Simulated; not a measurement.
# Bands by layer and vacuum level of bilayer T-GeI2, part 2 of 2

Aim: the bands that angle-resolved photoemission would see on bilayer T-GeI2, and the vacuum level.

DFT, PBEsol, plane-wave PAW, default files, scalar-relativistic (the session's first sound run).

So far, gap on the k-mesh (eV): step 3 (relaxing the atoms) 1.95.

### Step 4. Bands by layer (continued)

The intensity has structure finer than the step of the table below, so its rows give means over 1 eV, whole bins alone (the curve runs from -26.2 to 1.42 eV). Peaks (eV: height): Ge K-beta valence -12.3: 22.8, -3.2: 100.0; Ge K-beta valence, E along x -12.4: 22.1, -3.2: 100; Ge K-beta valence, E along y -12.4: 22.1, -3.2: 100; Ge K-beta valence, E along z -12.2: 24.3, -3.2: 99.4; Ge L3-N1 -7.6: 99.9, -0.5: 29.2.

Shapes are the site's partial DOS without matrix elements, which overweights lines from ligand s bands. Intensity against emission energy less the core level's binding energy, zero at the valence-band maximum; means over each step; values in % of the unpolarised maximum:

```
emission energy less the core level's binding energy (eV)  Ge K-beta valence  Ge K-beta valence, E along x  Ge K-beta valence, E along y  Ge K-beta valence, E along z  Ge L3-N1
                                                      -25              0.437                         0.437                         0.437                         0.438     0.107
                                                      -24              0.492                         0.492                         0.492                         0.492     0.121
                                                      -23              0.554                         0.553                         0.553                         0.556     0.138
                                                      -22              0.633                         0.632                         0.632                         0.636     0.159
                                                      -21              0.736                         0.734                         0.734                         0.739     0.185
                                                      -20              0.870                         0.868                         0.868                         0.873     0.219
                                                      -19               1.05                          1.05                          1.05                          1.06     0.266
                                                      -18               1.32                          1.32                          1.32                          1.32     0.331
                                                      -17               1.73                          1.73                          1.73                          1.72     0.430
                                                      -16               2.45                          2.46                          2.46                          2.41     0.601
                                                      -15               3.92                          3.99                          3.99                          3.78     0.985
                                                      -14               7.73                          7.98                          7.98                          7.23      2.63
                                                      -13               17.0                          17.2                          17.2                          16.5      8.93
                                                      -12               20.5                          19.6                          19.6                          22.3      6.23
                                                      -11               11.0                          10.5                          10.5                          12.1      3.08
                                                      -10               6.69                          6.47                          6.47                          7.12      4.52
                                                       -9               6.09                          5.96                          5.96                          6.35      13.1
                                                       -8               7.34                          7.21                          7.21                          7.59      68.7
                                                       -7               10.8                          10.6                          10.6                          11.2      62.3
                                                       -6               19.5                          18.9                          18.9                          20.5      12.8
                                                       -5               43.3                          41.9                          41.9                          46.1      4.62
                                                       -4               82.9                          81.7                          81.7                          85.3      3.69
                                                       -3               97.2                          97.6                          97.6                          96.3      4.99
                                                       -2               72.5                          73.8                          73.8                          69.8      8.02
                                                       -1               38.6                          40.5                          40.5                          34.8      20.4
                                                        0               19.0                          20.1                          20.1                          16.8      20.2
```

Sums over each group's atoms; left-over states aren't shared out by site. Site centres, by row:

| group | element | shell | occupied states | centre of occupied part (eV) | centre up to the window's top (eV) |
| --- | --- | --- | --- | --- | --- |
| layer 1 | I | 5s | 1.917 | -11.83 | -11.26 |
| layer 1 | I | 5p | 5.076 | -2.306 | -1.487 |
| layer 2 | Ge | 4s | 1.98 | -6.278 | -6.248 |
| layer 2 | Ge | 4p | 1.937 | -4.298 | 0.6508 |
| layer 2 | Ge | 3d | 10 | -24.27 | -24.27 |
| layer 3 | I | 5s | 1.919 | -11.85 | -11.29 |
| layer 3 | I | 5p | 5.067 | -2.394 | -1.55 |
| other layers | I | 5s | 3.836 | -11.84 | -11.28 |
| other layers | I | 5p | 10.14 | -2.35 | -1.519 |
| other layers | Ge | 4s | 1.98 | -6.278 | -6.248 |
| other layers | Ge | 4p | 1.937 | -4.298 | 0.6508 |
| other layers | Ge | 3d | 10 | -24.27 | -24.27 |

The spectra weight each projected shell by its atomic cross section (Dirac–Hartree–Slater) and angular factor, for unpolarised light with the analyser at 54.7° from the beam. Broadening, on top of any smearing of the DOS itself: a Gaussian of 0.2 eV and a Lorentzian of 0.1 eV plus 0 times the binding energy (full widths), Fermi edge at 77 K. Each atom is damped by exp[−depth/(λ cos θ)], θ = 0° from the normal, λ from the universal curve. Curves are cut 10 eV under the photon energy, above any shell that the free atom's threshold puts out of reach, or at the lower edge of the window: 11.1 eV at 21.2 eV, 26.2 eV at 60 eV, 26.2 eV at 1486.7 eV, 26.2 eV at 2150 eV and 26.2 eV at 5414.7 eV. Dipole terms alone, which is rough above 3 keV; no background, satellites or final-state effects.

How the area divides among the shells (%):

```
shell  21.2 eV  60 eV  1486.7 eV  2150 eV  5414.7 eV
 I 5s      0.0    4.6       11.2     15.9       29.9
 I 5p     94.1   12.0       23.4     31.6       44.4
Ge 4s      0.0    2.6        4.5      6.1        9.7
Ge 4p      5.9    0.8        2.1      2.4        2.1
Ge 3d      0.0   80.1       58.8     44.0       14.0
```

Regions along c: top from 15.0 to 21.6 Å, middle from 10.2 to 15.0 Å.

States with weight above 0.08 nearest the zero at K of the zone, within the window kept, -7.0 to 5.0 eV (levels that the program groups as degenerate share a row):

```csv
E (eV),"weight, total","weight, top","weight, middle"
-3.71,1.00,0.27,0.47
-3.69,2.00,0.75,0.50
-3.48,1.00,0.30,0.39
-2.12,2.00,0.66,0.69
-1.50,2.00,0.57,0.86
-0.82,1.00,0.30,0.39
-0.33,1.00,0.30,0.41
3.07,2.00,0.76,0.48
3.72,1.00,0.34,0.33
3.79,2.00,0.76,0.47
```

States with weight above 0.08 nearest the zero at Γ of the zone, within the window kept, -7.0 to 5.0 eV (levels that the program groups as degenerate share a row):

```csv
E (eV),"weight, total","weight, top","weight, middle"
-1.67,1.00,0.38,0.23
-1.36,2.00,0.38,1.25
-1.26,2.00,0.68,0.64
-1.08,2.00,0.78,0.43
-0.99,2.00,0.50,1.00
-0.89,1.00,0.39,0.21
-0.10,1.00,0.30,0.41
1.95,1.00,0.35,0.30
2.12,1.00,0.33,0.34
2.52,2.00,0.80,0.40
```

States with weight above 0.08 nearest the zero at M of the zone, within the window kept, -7.0 to 5.0 eV (levels that the program groups as degenerate share a row):

```
E (eV)  weight, total  weight, top  weight, middle
 -2.73           1.00         0.37            0.26
 -2.71           1.00         0.29            0.43
 -2.57           1.00         0.35            0.30
 -2.14           1.00         0.31            0.38
 -1.65           1.00         0.34            0.32
 -1.46           1.00         0.30            0.40
 -1.37           1.00         0.32            0.37
 -1.20           1.00         0.26            0.49
 -0.86           1.00         0.31            0.37
  2.54           1.00         0.35            0.31
```

The largest force component on a free atom is 0.060 eV/Å, a little over the usual target of 0.03 eV/Å.

### Step 5. With spin–orbit coupling

This step: DFT, PBEsol, plane-wave PAW, default files, with spin-orbit coupling.

Spin–orbit coupling splits and shifts levels of heavy atoms, so the bands are solved again with spinors.

input.yaml reads:

```yaml
crystal:
  lattice:
    - [4.1300000002, 0.0, 0.0]
    - [-2.0650000001, 3.5766849178, 0.0]
    - [0.0, 0.0, 25.185]
  atoms:
    - { symbol: I, position: [0.3333333333, 0.6666666667, 0.7004005678] }
    - { symbol: Ge, position: [0.0, 0.0, 0.6310210216] }
    - { symbol: I, position: [0.6666666667, 0.3333333333, 0.5616307522] }
    - { symbol: I, position: [0.3333333333, 0.6666666667, 0.4383692478] }
    - { symbol: Ge, position: [0.0, 0.0, 0.3689789784] }
    - { symbol: I, position: [0.6666666667, 0.3333333333, 0.2995994322] }
kpoints:
  mp_grid: { grid: [6, 6, 1] }
  band_path:
    path:
      - [0.3333333333333, 0.3333333333333, 0.0]
      - [0.0, 0.0, 0.0]
      - [0.5, 0.0, 0.0]
      - [0.3333333333333, 0.3333333333333, 0.0]
    npoints: 20
scf:
  occupations: { method: fermi_dirac, width: 0.02 }
  n_extra_bands: 24
hamiltonian:
  xc: pbesol
  pseudopotentials: { kind: paw_fr }
output:
  forces: true
  write_potential: true
  volumetric_format: []
  fatbands: true
magnetization:
  noncollinear: true
  spin_orbit: true
```

Run with:

```
dft run input.yaml --threads 4 --pin off --max-ram 12288MiB --backend cpu --events-out ev --progress --plain --runs-dir out
```

Run time: 7.3 min. Hardware: 4 threads of Arm Neoverse V1, shared host; peak memory 3.9 GiB; 29 min of CPU time.

Numbers from this step:

| Item | Value |
| --- | --- |
| free energy | -38250.1639 eV |
| Fermi energy | 1.982 eV |
| gap on the k-mesh | 1.823 eV |
| gap on the path | 1.815 eV |
| least direct gap on the path | 1.878 eV |
| valence top on path | 0.0085 eV |
| ionisation potential, upper face | 5.453 eV |
| upper vacuum level less the lowest empty level (Kohn–Sham affinity) | 3.630 eV |
| ionisation potential, lower face | 5.453 eV |

The electronic bands at the labelled points (eV, zero at the valence-band maximum; v1 is the highest filled band, c1 the lowest empty one):

```csv
point,v4,v3,v2,v1,c1,c2,c3,c4
K,-0.88,-0.88,-0.37,-0.37,2.97,2.97,2.99,2.99
halfway,-0.28,-0.28,-0.23,-0.23,2.63,2.63,2.76,2.76
Γ,-0.72,-0.72,-0.06,-0.06,1.82,1.82,1.97,1.97
halfway,-0.58,-0.58,-0.21,-0.21,2.34,2.34,2.71,2.71
M,-1.23,-1.23,-0.77,-0.77,2.42,2.42,2.78,2.78
halfway,-0.69,-0.69,-0.64,-0.64,2.92,2.92,3.05,3.05
K,-0.88,-0.88,-0.37,-0.37,2.97,2.97,2.99,2.99
```

Side by side:

| quantity | this run | base run | difference |
| --- | --- | --- | --- |
| ionisation potential, upper face (eV) | 5.4526 | 5.5554 | -0.103 |
| upper vacuum level less the lowest empty level (Kohn–Sham affinity) (eV) | 3.6296 | 3.6089 | 0.0207 |
| gap on the k-mesh (eV) | 1.8230 | 1.9465 | -0.124 |

The two runs differ clearly in the gap on the k-mesh: 1.82 eV against 1.95 eV.

### Step 6. Other settings: scf.lower_state_search = "standard"

This step: DFT, PBEsol, plane-wave PAW, default files, scalar-relativistic; changed: scf.lower_state_search = "standard".

Some settings are changed to see whether the read-outs move.

input.yaml, as its differences from that of step 5:

```diff
@@ -14,15 +14,9 @@
   mp_grid: { grid: [6, 6, 1] }
-  band_path:
-    path:
-      - [0.3333333333333, 0.3333333333333, 0.0]
-      - [0.0, 0.0, 0.0]
-      - [0.5, 0.0, 0.0]
-      - [0.3333333333333, 0.3333333333333, 0.0]
-    npoints: 20
 scf:
   occupations: { method: fermi_dirac, width: 0.02 }
-  n_extra_bands: 24
+  n_extra_bands: 12
+  lower_state_search: standard
 hamiltonian:
   xc: pbesol
-  pseudopotentials: { kind: paw_fr }
+  pseudopotentials: { kind: paw }
 output:
@@ -31,5 +25,6 @@
   volumetric_format: []
-  fatbands: true
-magnetization:
-  noncollinear: true
-  spin_orbit: true
+  dos:
+    projected: true
+    de: 0.05
+    e_range: [-30, 12]
+    method: { smearing: { sigma: 0.12, scheme: gaussian } }
```

Wall time 3.5 s (4 threads); peak memory 0.87 GiB; 13 s of CPU time.

Numbers from this step:

```
free energy                                                         : -38238.0758 eV
Fermi energy                                                        : 1.947 eV
gap on the k-mesh                                                   : 1.947 eV
ionisation potential, upper face                                    : 5.555 eV
upper vacuum level less the lowest empty level (Kohn–Sham affinity) : 3.609 eV
ionisation potential, lower face                                    : 5.555 eV
```

The ionisation potential, upper vacuum level less the lowest empty level (Kohn–Sham affinity) and gap on the k-mesh move by 0.00 eV at most against the base run, and the converged energy is the same to the last digits.

### Step 7. Summary of results

| Property | Result |
| --- | --- |
| ionisation potential | 5.56 eV |
| electron affinity (Kohn–Sham) | 3.61 eV |

The valence top of bilayer T-GeI2 lies 5.56 eV below the vacuum and the lowest empty level 3.61 eV without spin–orbit coupling (5.45 and 3.63 eV with it). The gap on the path is indirect, from a point between K and Γ to Γ; with spin–orbit coupling it is indirect, from a point between K and Γ to Γ, 1.81 eV. The scalar-relativistic gap is 0.17 eV wider than in the crystal as given, the usual direction, since the bands that disperse along the stacking narrow in few sheets; relaxation of the sheet may add to it. At 21.2 eV the valence spectrum has its highest listed peaks within 10.7 eV at 0.6 eV (I 5p), 1.5 eV (I 5p), 1.9 eV (I 5p), 3.2 eV (I 5p) and 4.1 eV (I 5p). At 1486.7 eV the valence spectrum has its highest listed peaks within 13 eV at 1.5 eV (I 5p), 1.9 eV (I 5p), 3.2 eV (I 5p), 7.8 eV (Ge 4s) and 12.2 eV (I 5s), and the deeper Ge 3d line at 24.3 eV is higher still (without the spin–orbit splitting that a measurement shows). The shell named is the one with most of the intensity, cross sections included, not always the one with most states there. In the main run, from 1486.7 eV towards hard X-rays the I 5s share grows by 19 points, as its cross section falls more slowly with photon energy than those of the shells it gains on. With spin-orbit coupling on, the ionisation potential moves from 5.56 to 5.45 eV. The in-plane lattice is the parent's, not this functional's own, and band edges are sensitive to such strain. Semilocal functionals put filled localised shells such as Ge 3d too near the top of the filled states. The affinity uses the Kohn–Sham gap, which is too small, so the true affinity is lower and the true ionisation potential usually higher.

[Logs are printed without paths, hosts, clocks, repeated set-up lines and the standing remarks that a program may print on its own settings, such as how far it seeks lower states.]

[Hosts, paths, dates, database ids (printed as entryN), source tags and the programs' standing remarks are cut or masked in the printed files.]

[Maps of the electrostatic potential energy from the program leave out the sawtooth potential of an applied field or a dipole correction, so their vacuum need not be flat; work functions include it.]
